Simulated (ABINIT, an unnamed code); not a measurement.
# Quasiparticle gap of Ba2H6Ru (Fm-3m) in ABINIT

How does a plane-wave GW calculation on Ba2H6Ru (Fm-3m) run from the first input to the gap?

Calculated with ABINIT 10.8.3; LDA and many-body steps on it, plane waves.

### 1. Starting point

The structure is cubic, space group Fm-3m (No. 225). Conventional cell: a = 8.067 Å, b = 8.067 Å, c = 8.067 Å, α = 90.00°, β = 90.00°, γ = 90.00°. Ba has 12 H at 2.87 Å nearest. Nearest to H lie 1 Ru at 1.73 Å and 4 H at 2.44 Å and 4 Ba at 2.87 Å. Nearest to Ru lie 6 H at 1.73 Å. Farther neighbours are not listed.

The cell and positions are those that the Materials Project relaxed with its own functionals (PBE, PBE+U or r2SCAN), kept fixed. Spin-orbit coupling is left out unless a step names it.

### 2. Ground state

This step: ABINIT 10.8.3; DFT, LDA, plane waves, norm-conserving pseudopotentials.

The ground-state density comes first.

run.abi reads:

```
acell 3*1.0 Angstrom
rprim 
  -0.000000000000 4.033653720000 4.033653720000
  4.033653720000 0.000000000000 4.033653720000
  4.033653720000 4.033653720000 0.000000000000
ntypat 3
znucl 56 1 44
natom 9
typat 1 1 2 2 2 2 2 2 3
xred 
  0.750000000000 0.750000000000 0.750000000000
  0.250000000000 0.250000000000 0.250000000000
  0.785767060000 0.785767060000 0.214232940000
  0.214232940000 0.785767060000 0.214232940000
  0.785767060000 0.214232940000 0.214232940000
  0.214232940000 0.214232940000 0.785767060000
  0.785767060000 0.214232940000 0.785767060000
  0.214232940000 0.785767060000 0.785767060000
  0.000000000000 0.000000000000 0.000000000000
pp_dirpath "pseudos"
pseudos "Ba.upf, H.upf, Ru.upf"
ecut 40
ngkpt 4 4 4
nshiftk 1
shiftk 0 0 0
kptopt 1
chksymbreak 0
nband 29
occopt 1
tolvrs 1e-10
nstep 60
prtwf 0
optforces 0
optstress 0
indata_prefix "in"
outdata_prefix "out"
tmpdata_prefix "tmp"
```

The run is started by

```sh
$ OMP_NUM_THREADS=1 mpirun -n 4 abinit run.abi > log
```

Numbers of over 12 decimals in the logs are rounded to 6 here.

Output:

```text
.Version 10.8.3 of ABINIT. v10.8.2 released Aug 2026.

 Symmetries : space group Fm -3 m (#225); Bravais cF (face-center cubic)
================================================================================
 Values of the parameters that define the memory need of the present run
     intxc =       0    ionmov =       0      iscf =       7    lmnmax =       6
     lnmax =       6     mgfft =      64  mpssoang =       3    mqgrid =    3001
     natom =       9  nloc_mem =       1    nspden =       1   nspinor =       1
    nsppol =       1      nsym =      48    n1xccc =    2501    ntypat =       3
    occopt =       1   xclevel =       1
-    mband =          29        mffmem =           1         mkmem =           2
       mpw =       10726          nfft =      262144          nkpt =           8
================================================================================
  Rough estimation (10% accuracy) of disk space for files :
================================================================================

--------------------------------------------------------------------------------
------------- Echo of variables that govern the present computation ------------
--------------------------------------------------------------------------------
 -outvars: echo values of preprocessed input variables --------
            acell      1.8897261259E+00  1.8897261259E+00  1.8897261259E+00 Bohr

      chksymbreak           0
             ecut      4.00000000E+01 Hartree
-          fftalg         312

              ixc       -1012
              kpt      0.00000000E+00  0.00000000E+00  0.00000000E+00
                       2.50000000E-01  0.00000000E+00  0.00000000E+00
                       5.00000000E-01  0.00000000E+00  0.00000000E+00
                       2.50000000E-01  2.50000000E-01  0.00000000E+00
                       5.00000000E-01  2.50000000E-01  0.00000000E+00
                      -2.50000000E-01  2.50000000E-01  0.00000000E+00
                       5.00000000E-01  5.00000000E-01  0.00000000E+00
                      -2.50000000E-01  5.00000000E-01  2.50000000E-01
         kptrlatt        4    0    0      0    4    0      0    0    4
          kptrlen      4.31193761E+01
P           mkmem           2
            natom           9
            nband          29
            ngfft          64      64      64
             nkpt           8
            nstep          60
             nsym          48
           ntypat           3
              occ      2.000000  2.000000  2.000000  2.000000  2.000000  2.000000
                       2.000000  2.000000  2.000000  2.000000  2.000000  2.000000
                       2.000000  2.000000  2.000000  2.000000  2.000000  2.000000
                       2.000000  2.000000  2.000000  0.000000  0.000000  0.000000
                       0.000000  0.000000  0.000000  0.000000  0.000000
        optforces           0
        optstress           0
            prtwf           0
            rprim     -0.0000000000E+00  4.0336537200E+00  4.0336537200E+00
                       4.0336537200E+00  0.0000000000E+00  4.0336537200E+00
                       4.0336537200E+00  4.0336537200E+00  0.0000000000E+00
          spgroup         225

           tolvrs      1.00000000E-10

             xred      7.5000000000E-01  7.5000000000E-01  7.5000000000E-01
                       2.5000000000E-01  2.5000000000E-01  2.5000000000E-01
[...]
znucl       56.00000    1.00000   44.00000

================================================================================

 chkinp: Checking input parameters for consistency.

================================================================================
== DATASET  1 ==================================================================
-   mpi_nproc: 4, omp_nthreads: 1 (-1 if OMP is not activated)

--- !DatasetInfo
iteration_state: {dtset: 1, }
dimensions: {natom: 9, nkpt: 8, mband: 29, nsppol: 1, nspinor: 1, nspden: 1, mpw: 10726, }
cutoff_energies: {ecut:  40.0, pawecutdg:  -1.0, }
electrons: {nelect:   4.20000000E+01, charge:   0.00000000E+00, occopt:   1.00000000E+00, tsmear:   1.00000000E-02, }

 Real(R)+Recip(G) space primitive vectors, cartesian coordinates (Bohr,Bohr^-1):
 R(1)=  0.0000000  7.6225008  7.6225008  G(1)= -0.0655953  0.0655953  0.0655953
 R(2)=  7.6225008  0.0000000  7.6225008  G(2)=  0.0655953 -0.0655953  0.0655953
 R(3)=  7.6225008  7.6225008  0.0000000  G(3)=  0.0655953  0.0655953 -0.0655953
 Unit cell volume ucvol=  8.8577299E+02 bohr^3
 Angles (23,13,12)=  6.00000000E+01  6.00000000E+01  6.00000000E+01 degrees

 getcut: wavevector=  0.0000  0.0000  0.0000  ngfft=  64  64  64
         ecut(hartree)=     40.000   => boxcut(ratio)=   2.08532

--- Pseudopotential description ------------------------------------------------
- Ba Generated using ONCVPSP code by D. R. Hamann
- 56.00000  10.00000  180309                  znucl, zion, pspdat
12 -1012 2 -1 1912                            pspcod,pspxc,lmax,lloc,mmax
     nproj     2     2     2
  pspatm : epsatm=   25.95172157
         --- l  ekb(1:nproj) -->
[...]
pspatm: atomic psp has been read  and splines computed

- H Generated using ONCVPSP code by D. R. Hamann
-  1.00000   1.00000  180309                  znucl, zion, pspdat
12 -1012 1 -1 1180                            pspcod,pspxc,lmax,lloc,mmax
     nproj     2     1     0
  pspatm : epsatm=    0.35439867
         --- l  ekb(1:nproj) -->
[...]
1   -0.275071
 pspatm: atomic psp has been read  and splines computed

- Ru Generated using ONCVPSP code by D. R. Hamann
- 44.00000  16.00000  180309                  znucl, zion, pspdat
12 -1012 2 -1 1548                            pspcod,pspxc,lmax,lloc,mmax
     nproj     2     2     2
  pspatm : epsatm=   20.30498890
         --- l  ekb(1:nproj) -->
[...]
pspatm: atomic psp has been read  and splines computed

   3.12206261E+03                                ecore*ucvol(ha*bohr**3)
--------------------------------------------------------------------------------

_setup2: Arith. and geom. avg. npw (full set) are   10707.922   10707.911

================================================================================

--- !BeginCycle
iteration_state: {dtset: 1, }
solver: {iscf: 7, nstep: 60, nline: 4, wfoptalg: 0, }
tolerances: {tolvrs: 1.00E-10, }

     iter   Etot(hartree)      deltaE(h)  residm     vres2
 ETOT  1  -160.89212496135    -1.609E+02 5.066E-02 6.197E+02
 ETOT  2  -160.77848299892     1.136E-01 4.723E-03 3.378E+03
 ETOT  3  -161.10432959410    -3.258E-01 4.897E-03 6.055E+01
 ETOT  4  -161.10763039017    -3.301E-03 1.232E-03 2.276E+00
 ETOT  5  -161.10776231074    -1.319E-04 2.392E-04 3.561E-01
 ETOT  6  -161.10776584336    -3.533E-06 3.673E-04 6.694E-02
 ETOT  7  -161.10777170297    -5.860E-06 7.123E-05 1.470E-03
 ETOT  8  -161.10777182114    -1.182E-07 1.010E-04 8.283E-05
 ETOT  9  -161.10777182646    -5.314E-09 2.402E-05 9.103E-06
 ETOT 10  -161.10777182716    -7.041E-10 2.667E-05 1.595E-08
 ETOT 11  -161.10777182715     1.120E-11 9.637E-06 4.319E-11

 At SCF step   11       vres2   =  4.32E-11 < tolvrs=  1.00E-10 =>converged.

--- !ResultsGS
iteration_state: {dtset: 1, }
comment   : Summary of ground state results
lattice_vectors:
- [ -0.0000000,   7.6225008,   7.6225008, ]
- [  7.6225008,   0.0000000,   7.6225008, ]
- [  7.6225008,   7.6225008,   0.0000000, ]
lattice_lengths: [  10.77984,   10.77984,   10.77984, ]
lattice_angles: [ 60.000,  60.000,  60.000, ] # degrees, (23, 13, 12)
lattice_volume:   8.8577299E+02
convergence: {deltae:  1.120E-11, res2:  4.319E-11, residm:  9.637E-06, diffor:  0.000E+00, }
etotal    :  -1.61107772E+02
entropy   :   0.00000000E+00
fermie    :   1.63774814E-01
cartesian_stress_tensor: null
pressure_GPa: null
xred      :
- [  7.5000E-01,   7.5000E-01,   7.5000E-01, Ba]
- [  2.5000E-01,   2.5000E-01,   2.5000E-01, Ba]
- [  7.8577E-01,   7.8577E-01,   2.1423E-01,  H]
- [  2.1423E-01,   7.8577E-01,   2.1423E-01,  H]
- [  7.8577E-01,   2.1423E-01,   2.1423E-01,  H]
- [  2.1423E-01,   2.1423E-01,   7.8577E-01,  H]
- [  7.8577E-01,   2.1423E-01,   7.8577E-01,  H]
- [  2.1423E-01,   7.8577E-01,   7.8577E-01,  H]
- [  0.0000E+00,   0.0000E+00,   0.0000E+00, Ru]
cartesian_forces: null
force_length_stats: {min: null, max: null, mean: null, }

 Integrated electronic density in atomic spheres:
 ------------------------------------------------
 Atom  Sphere_radius  Integrated_density
[...]
================================================================================

 ----iterations are completed or convergence reached----

 Mean square residual over all n,k,spin=   14.853E-08; max=  96.366E-07
 reduced coordinates (array xred) for    9 atoms
[...]
0.785767060000      0.214232940000      0.214232940000
       0.214232940000      0.214232940000      0.785767060000
       0.785767060000      0.214232940000      0.785767060000
       0.214232940000      0.785767060000      0.785767060000
       0.000000000000      0.000000000000      0.000000000000
 rms dE/dt=  0.0000E+00; max dE/dt=  0.0000E+00; dE/dt below (all hartree)
    1       0.000000000000      0.000000000000      0.000000000000
    2       0.000000000000      0.000000000000      0.000000000000
    3       0.000000000000      0.000000000000      0.000000000000
    4       0.000000000000      0.000000000000      0.000000000000
    5       0.000000000000      0.000000000000      0.000000000000
    6       0.000000000000      0.000000000000      0.000000000000
    7       0.000000000000      0.000000000000      0.000000000000
    8       0.000000000000      0.000000000000      0.000000000000
    9       0.000000000000      0.000000000000      0.000000000000

 cartesian coordinates (angstrom) at end:
    1      6.050481     6.050481     6.050481
[...]
5      1.728283     4.033654     4.033654
    6      4.033654     4.033654     1.728283
    7      4.033654     6.339024     4.033654
    8      6.339024     4.033654     4.033654
    9      0.000000     0.000000     0.000000
 length scales=  1.889726125908  1.889726125908  1.889726125908 bohr
              =  1.000000000000  1.000000000000  1.000000000000 angstroms
 prteigrs : about to open file out_EIG
 Fermi (or HOMO) energy (hartree) =   0.16377   Average Vxc (hartree)=  -0.34940
 Eigenvalues (hartree) for nkpt=   8  k points:
 kpt#   1, nband= 29, wtk=  0.01563, kpt=  0.0000  0.0000  0.0000 (reduced coord)
  -2.43417   -1.33537   -1.33537   -1.33537   -0.82342   -0.81789   -0.28551   -0.28551
  -0.28551   -0.26752   -0.26752   -0.26752   -0.04010    0.02143    0.02143    0.07171
   0.07171    0.07171    0.16377    0.16377    0.16377    0.26126    0.26126    0.29601
   0.41299    0.41299    0.41305    0.41735    0.41735
 prteigrs : prtvol=0 or 1, do not print more k-points.

--- !EnergyTerms
iteration_state     : {dtset: 1, }
comment             : Components of total free energy in Hartree
kinetic             :  4.87594939319985E+01
hartree             :  4.55979866155088E+01
xc                  : -3.24093142285685E+01
Ewald energy        : -9.58667555591872E+01
psp_core            :  3.52467577420531E+00
local_psp           : -1.44761120942992E+02
non_local_psp       :  1.40472625818864E+01
total_energy        : -1.61107771827149E+02
total_energy_eV     : -4.38396580641793E+03
band_energy         : -1.79439958398315E+01

== END DATASET(S) ==============================================================
================================================================================

 -outvars: echo values of variables after computation  --------
           etotal     -1.6110777183E+02
            nband          29
             nkpt           8
          spgroup         225
 [... the other variables as echoed above ...]

 Calculation completed.
```

Run time: 21 s. Hardware: 4 MPI ranks of Intel Xeon 6975P-C (Granite Rapids), shared host; peak memory 0.56 GiB.

This step gave:

* total energy: -4383.9658 eV
* gap: 1.676 eV
* k of the valence top: 0, 0, 0
* k of the conduction bottom: 0.5, 0.5, 0
* least direct gap: 1.908 eV

The gap is indirect, with the least direct gap 0.23 eV higher.

(Part 1 of 3 ends here.)

[Paths, hosts, dates, memory and timing lines, banners, echoed tables and standing remarks are left out of the program output.]

[Logs are printed without paths, hosts, clocks, repeated set-up lines and the standing remarks that a program may print on its own settings, such as how far it seeks lower states.]

[Runs of the session that timed out or met a known fault of the program may be left out.]

[Hosts, paths, dates, database ids (printed as entryN), source tags and the programs' standing remarks are cut or masked in the printed files.]

[G0W0 gaps are taken among the corrected bands and points alone; a level outside them can change the order at an edge.]

[Where the unnamed code stands beside ABINIT at settings called matched, ABINIT's density can come from a denser mesh and the files from another edition; pairs whose starting gaps differed by over 0.03 eV were left out, so agreement reads better than it is.]
